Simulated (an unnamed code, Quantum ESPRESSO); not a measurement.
**BP (P6_3mc): Raman and infrared activity**

Aim: Raman and infrared lines of BP (P6_3mc).

Calculated with Quantum ESPRESSO 8.0 development, patched; DFT LDA, scalar-relativistic, plane waves, PseudoDojo norm-conserving pseudopotentials.

### Step 1. The structure

The structure is hexagonal, space group P6_3mc (No. 186). Conventional cell: a = 3.188 Å, b = 3.188 Å, c = 5.290 Å, α = 90.00°, β = 90.00°, γ = 120.00°. Nearest to B lie 4 P at 1.96 to 1.98 Å. Nearest to P lie 4 B at 1.96 to 1.98 Å. Farther neighbours are not listed.

### Step 2. A probe with smearing

A cheap run with smearing and empty bands tells whether the crystal has a gap, which decides between fixed occupations and smearing later on.

Input file probe.in:

```
&CONTROL
  calculation = 'scf'
  prefix      = 'x'
  outdir      = './tmp'
  pseudo_dir  = './pseudo'
  tprnfor     = .true.
  tstress     = .true.
  verbosity   = 'high'
/
&SYSTEM
  ibrav       = 0
  nat         = 4
  ntyp        = 2
  ecutwfc     = 76.0
  occupations = 'smearing'
  smearing    = 'gaussian'
  degauss     = 0.01
/
&ELECTRONS
  conv_thr         = 1.0d-07
  mixing_beta      = 0.7
  electron_maxstep = 100
/
ATOMIC_SPECIES
 B      10.8100  B.upf
 P      30.9738  P.upf
CELL_PARAMETERS angstrom
     3.188315640    0.000000000    0.000000000
    -1.594157820    2.761162340    0.000000000
     0.000000000    0.000000000    5.290073530
ATOMIC_POSITIONS crystal
 B      0.666666670   0.333333330   0.500407340
 B      0.333333330   0.666666670   0.000407340
 P      0.666666670   0.333333330   0.874592660
 P      0.333333330   0.666666670   0.374592660
K_POINTS automatic
 6 6 4 0 0 0
```

On the command line:

```bash
OMP_NUM_THREADS=1 mpirun -n 8 pw.x -nk 8 -in probe.in > probe.out
```

What it wrote:

```text
[banners, grids, parts of the stress and lines that vanish by symmetry left out]
Program PWSCF v.8.0dev
     Message from routine setup:
     using ibrav=0 with symmetry is DISCOURAGED, use correct ibrav instead
[...]
kinetic-energy cutoff     =      76.0000  Ry
     charge density cutoff     =     304.0000  Ry
     scf convergence threshold =      1.0E-07
[...]
Exchange-correlation= SLA-PW-NOGX-NOGC
                           (   1   4   0   0   0   0   0)
[...]
12 Sym. Ops. (no inversion) found ( 6 have fractional translation)
[...]
(     0          1          0      )
                  (     0          0          1      )
[...]
(  0.0000000  1.0000000  0.0000000 )
                  (  0.0000000  0.0000000  1.0000000 )
[...]
(     0         -1          0      )       (  0.0000000 )
[...]
( -0.8660254 -0.5000000  0.0000000 )
                  (  0.0000000  0.0000000  1.0000000 )
[...]
number of k points=    21  Gaussian smearing, width (Ry)=  0.0100
[...]
c_bands: 1 eigenvalues not converged on the other pools
[...]
End of self-consistent calculation
[...]
the Fermi energy is     9.8353 ev
!    total energy              =     -39.77813461 Ry
[...]
convergence has been achieved in   6 iterations
[...]
atom    1 type  1   force =     0.00000000    0.00000000   -0.00082105
     atom    2 type  1   force =    -0.00000000   -0.00000000   -0.00082105
     atom    3 type  2   force =     0.00000000    0.00000000    0.00082105
     atom    4 type  2   force =     0.00000000    0.00000000    0.00082105
[...]
Total force =     0.001642     Total SCF correction =     0.000003
[...]
total   stress  (Ry/bohr**3)                   (kbar)     P=      -49.84
[...]
XML data file, charge density, pseudopotentials, collected wavefunctions

   JOB DONE.
```

Wall time 4 s (8 MPI ranks of Intel Xeon at 2.70GHz, shared host).

Read from the output:

- volume per atom: 11.64 Å³
- pressure: -4.984 GPa
- gap on the k-mesh: 0.9257 eV

A gap of 0.93 eV opens on this mesh, so the crystal is taken as an insulator; the start stands at -5.0 GPa.

### Step 3. Relaxing the cell and atoms

The harmonic expansion starts where the forces on the atoms vanish, and stress shifts the frequencies, so cell and atoms are relaxed with tight thresholds.

Input file relax.in:

```
&CONTROL
  calculation   = 'vc-relax'
  prefix        = 'x'
  outdir        = './tmp'
  pseudo_dir    = './pseudo'
  tprnfor       = .true.
  tstress       = .true.
  forc_conv_thr = 2.0d-05
  etot_conv_thr = 1.0d-07
  nstep         = 40
/
&SYSTEM
  ibrav       = 0
  nat         = 4
  ntyp        = 2
  ecutwfc     = 76.0
  occupations = 'fixed'
  nbnd        = 10
/
&ELECTRONS
  conv_thr         = 1.0d-11
  mixing_beta      = 0.7
  electron_maxstep = 100
/
&IONS
/
&CELL
  press_conv_thr = 0.2
/
ATOMIC_SPECIES
 B      10.8100  B.upf
 P      30.9738  P.upf
CELL_PARAMETERS angstrom
     3.188315640    0.000000000    0.000000000
    -1.594157820    2.761162340    0.000000000
     0.000000000    0.000000000    5.290073530
ATOMIC_POSITIONS crystal
 B      0.666666670   0.333333330   0.500407340
 B      0.333333330   0.666666670   0.000407340
 P      0.666666670   0.333333330   0.874592660
 P      0.333333330   0.666666670   0.374592660
K_POINTS automatic
 12 12 6 0 0 0
```

On the command line:

```bash
OMP_NUM_THREADS=1 mpirun -n 8 pw.x -nk 8 -in relax.in > relax.out
```

What it wrote:

```text
[banners, grids, parts of the stress and lines that vanish by symmetry left out]
[banner, memory and clock lines left out]
Program PWSCF v.8.0dev

[...]
kinetic-energy cutoff     =      76.0000  Ry
     charge density cutoff     =     304.0000  Ry
     scf convergence threshold =      1.0E-11
[...]
energy convergence thresh.=      1.0E-07
     force convergence thresh. =      2.0E-05
     press convergence thresh. =      2.0E-01
     Exchange-correlation= SLA-PW-NOGX-NOGC
                           (   1   4   0   0   0   0   0)
[...]
12 Sym. Ops. (no inversion) found ( 6 have fractional translation)
[...]
number of k points=    76
[...]
c_bands:  1 eigenvalues not converged
     c_bands: 1 eigenvalues not converged on the other pools
[...]
End of self-consistent calculation
[...]
highest occupied, lowest unoccupied level (ev):     9.3688   10.2973
!    total energy              =     -39.77965797 Ry
[...]
convergence has been achieved in  12 iterations
[...]
atom    1 type  1   force =     0.00000000    0.00000000   -0.00026902
     atom    2 type  1   force =     0.00000000    0.00000000   -0.00026902
     atom    3 type  2   force =     0.00000000    0.00000000    0.00026902
     atom    4 type  2   force =    -0.00000000   -0.00000000    0.00026902
     Total force =     0.000538     Total SCF correction =     0.000000
[...]
total   stress  (Ry/bohr**3)                   (kbar)     P=      -50.83
[...]
number of bfgs steps    =   0
[...]
CELL_PARAMETERS (angstrom)
[...]
ATOMIC_POSITIONS (crystal)
B                0.6666666700        0.3333333300        0.5003804291
B                0.3333333300        0.6666666700        0.0003804291
P                0.6666666700        0.3333333300        0.8746195709
P                0.3333333300        0.6666666700        0.3746195709
[...]
New effective cutoffs (rho, wfc):  308.99   77.33
[...]
End of self-consistent calculation
[...]
highest occupied, lowest unoccupied level (ev):     9.7354   10.5585
!    total energy              =     -39.78129664 Ry
[...]
convergence has been achieved in   8 iterations
[...]
atom    1 type  1   force =     0.00000000    0.00000000    0.00049815
     atom    2 type  1   force =     0.00000000    0.00000000    0.00049815
     atom    3 type  2   force =     0.00000000    0.00000000   -0.00049815
     atom    4 type  2   force =     0.00000000   -0.00000000   -0.00049815
     Total force =     0.000996     Total SCF correction =     0.000000
[...]
total   stress  (Ry/bohr**3)                   (kbar)     P=       -7.97
[...]
number of bfgs steps    =   1
[...]
CELL_PARAMETERS (angstrom)
[...]
ATOMIC_POSITIONS (crystal)
[...]
New effective cutoffs (rho, wfc):  309.99   77.58
[...]
End of self-consistent calculation
[...]
highest occupied, lowest unoccupied level (ev):     9.8066   10.6035
!    total energy              =     -39.78133552 Ry
[...]
convergence has been achieved in   9 iterations
[...]
atom    1 type  1   force =    -0.00000000   -0.00000000    0.00017386
     atom    2 type  1   force =     0.00000000    0.00000000    0.00017386
     atom    3 type  2   force =     0.00000000   -0.00000000   -0.00017386
     atom    4 type  2   force =     0.00000000    0.00000000   -0.00017386
     Total force =     0.000348     Total SCF correction =     0.000000
[...]
total   stress  (Ry/bohr**3)                   (kbar)     P=        0.34
[...]
number of bfgs steps    =   2
[...]
CELL_PARAMETERS (angstrom)
[...]
ATOMIC_POSITIONS (crystal)
[...]
New effective cutoffs (rho, wfc):  309.97   77.57
[...]
End of self-consistent calculation
[...]
highest occupied, lowest unoccupied level (ev):     9.8048   10.6007
!    total energy              =     -39.78133574 Ry
[...]
convergence has been achieved in   6 iterations
[...]
atom    1 type  1   force =     0.00000000    0.00000000    0.00007752
     atom    2 type  1   force =     0.00000000    0.00000000    0.00007752
     atom    3 type  2   force =    -0.00000000   -0.00000000   -0.00007752
     atom    4 type  2   force =    -0.00000000   -0.00000000   -0.00007752
     Total force =     0.000155     Total SCF correction =     0.000000
[...]
total   stress  (Ry/bohr**3)                   (kbar)     P=        0.02
[...]
number of bfgs steps    =   3
[...]
CELL_PARAMETERS (angstrom)
[...]
ATOMIC_POSITIONS (crystal)
[...]
New effective cutoffs (rho, wfc):  309.98   77.57
[...]
End of self-consistent calculation
[...]
highest occupied, lowest unoccupied level (ev):     9.8052   10.5998
!    total energy              =     -39.78133578 Ry
[...]
convergence has been achieved in   4 iterations
[...]
atom    1 type  1   force =     0.00000000    0.00000000    0.00000656
     atom    2 type  1   force =     0.00000000    0.00000000    0.00000656
     atom    3 type  2   force =     0.00000000    0.00000000   -0.00000656
     atom    4 type  2   force =    -0.00000000   -0.00000000   -0.00000656
     Total force =     0.000013     Total SCF correction =     0.000000
[...]
total   stress  (Ry/bohr**3)                   (kbar)     P=       -0.02
[...]
bfgs converged in   5 scf cycles and   4 bfgs steps
[...]
End of BFGS Geometry Optimization
     Final enthalpy           =     -39.7813357773 Ry
     File ./tmp/x.bfgs deleted, as requested
[...]
CELL_PARAMETERS (angstrom)
[...]
ATOMIC_POSITIONS (crystal)
[...]
P                0.6666666700        0.3333333300        0.8745325367
P                0.3333333300        0.6666666700        0.3745325367
[...]
Final scf calculation at the relaxed structure.
[...]
kinetic-energy cutoff     =      76.0000  Ry
     charge density cutoff     =     304.0000  Ry
     scf convergence threshold =      2.2E-13
[...]
press convergence thresh. =      2.0E-01
     Exchange-correlation= SLA-PW-NOGX-NOGC
                           (   1   4   0   0   0   0   0)
[...]
12 Sym. Ops. (no inversion) found ( 6 have fractional translation)
[...]
number of k points=    76
[...]
c_bands:  1 eigenvalues not converged
     c_bands: 1 eigenvalues not converged on the other pools
[...]
End of self-consistent calculation
[...]
highest occupied, lowest unoccupied level (ev):     9.8053   10.5998
!    total energy              =     -39.78130508 Ry
[...]
convergence has been achieved in  12 iterations
[...]
atom    1 type  1   force =     0.00000000   -0.00000000    0.00000676
     atom    2 type  1   force =    -0.00000000   -0.00000000    0.00000676
     atom    3 type  2   force =     0.00000000    0.00000000   -0.00000676
     atom    4 type  2   force =    -0.00000000   -0.00000000   -0.00000676
     Total force =     0.000014     Total SCF correction =     0.000000
[...]
total   stress  (Ry/bohr**3)                   (kbar)     P=       -0.15
[...]
XML data file, charge density, pseudopotentials, collected wavefunctions
```

Run time: 53 s. Hardware: 8 MPI ranks.

The steps of the relaxation:

```
step  energy less that of the first step (eV)  largest force (eV/Å)  pressure (GPa)  volume (Å³)
   1                                   0.0000                0.0069           -5.08        46.57
   2                                  -0.0223                0.0128           -0.80        45.37
   3                                  -0.0228                0.0045            0.03        45.16
   4                                  -0.0228                0.0020            0.00        45.17
   5                                  -0.0228                0.0002            0.00        45.17
   6                                  -0.0224                0.0002           -0.01        45.17
```

| conventional cell, symmetrised | before | after | change |
| --- | --- | --- | --- |
| a (Å) | 3.188 | 3.156 | -1.0 % |
| b (Å) | 3.188 | 3.156 | -1.0 % |
| c (Å) | 5.290 | 5.237 | -1.0 % |
| volume (Å³/atom) | 11.64 | 11.29 | -3.0 % |

The last row of the table of steps is pw.x's closing run on a basis chosen anew for the final cell, so its energy can jump.

Numbers from this step:

```yaml
volume_per_atom: 11.29 Å³
pressure: -0.01433 GPa
gap_on_the_k_mesh: 0.7945 eV
```

The volume changes by -3.0 % from the cell with which this run began.

### Step 4. Ground state

Perturbation theory inherits every error of the wavefunctions, so the threshold is set near the limit of the arithmetic. With a gap, occupations are fixed, which also allows the response to an electric field.

Input file scf.in:

```
&CONTROL
  calculation = 'scf'
  prefix      = 'x'
  outdir      = './tmp'
  pseudo_dir  = './pseudo'
  tprnfor     = .true.
  tstress     = .true.
/
&SYSTEM
  ibrav       = 0
  nat         = 4
  ntyp        = 2
  ecutwfc     = 76.0
  occupations = 'fixed'
  nbnd        = 10
/
&ELECTRONS
  conv_thr         = 1.0d-12
  mixing_beta      = 0.7
  electron_maxstep = 100
/
ATOMIC_SPECIES
 B      10.8100  B.upf
 P      30.9738  P.upf
CELL_PARAMETERS angstrom
     3.155773749    0.000000000    0.000000000
    -1.577886875    2.732980235    0.000000000
     0.000000000    0.000000000    5.236926280
ATOMIC_POSITIONS crystal
 B      0.666666667   0.333333333   0.500467463
 B      0.333333333   0.666666667   0.000467463
 P      0.666666667   0.333333333   0.874532537
 P      0.333333333   0.666666667   0.374532537
K_POINTS automatic
 12 12 6 0 0 0
```

On the command line:

```bash
OMP_NUM_THREADS=1 mpirun -n 8 pw.x -nk 8 -in scf.in > scf.out
```

What it wrote:

```text
[banners, grids, parts of the stress and lines that vanish by symmetry left out]
[banner, memory and clock lines left out]
Program PWSCF v.8.0dev

[...]
kinetic-energy cutoff     =      76.0000  Ry
     charge density cutoff     =     304.0000  Ry
     scf convergence threshold =      1.0E-12
[...]
Exchange-correlation= SLA-PW-NOGX-NOGC
                           (   1   4   0   0   0   0   0)
[...]
12 Sym. Ops. (no inversion) found ( 6 have fractional translation)
[...]
number of k points=    76
[...]
c_bands:  1 eigenvalues not converged
     c_bands: 4 eigenvalues not converged on the other pools
[...]
End of self-consistent calculation
[...]
highest occupied, lowest unoccupied level (ev):     9.8053   10.5998
!    total energy              =     -39.78130508 Ry
[...]
convergence has been achieved in  12 iterations
[...]
atom    1 type  1   force =     0.00000000   -0.00000000    0.00000674
     atom    2 type  1   force =     0.00000000   -0.00000000    0.00000674
     atom    3 type  2   force =     0.00000000    0.00000000   -0.00000674
     atom    4 type  2   force =     0.00000000    0.00000000   -0.00000674
     Total force =     0.000013     Total SCF correction =     0.000000
[...]
total   stress  (Ry/bohr**3)                   (kbar)     P=       -0.15
[...]
XML data file, charge density, pseudopotentials, collected wavefunctions
```

Wall time 17 s (8 MPI ranks); 2.3 min of CPU time.

The cell stands at -0.014 GPa, close enough for phonons.

[end of part 1 of 3]

[Host names and launcher messages were left out of these logs when they were recorded.]

[Logs are printed without paths, hosts, clocks, repeated set-up lines and the standing remarks that a program may print on its own settings, such as how far it seeks lower states.]

[Hosts, paths, dates, database ids (printed as entryN), source tags and the programs' standing remarks are cut or masked in the printed files.]
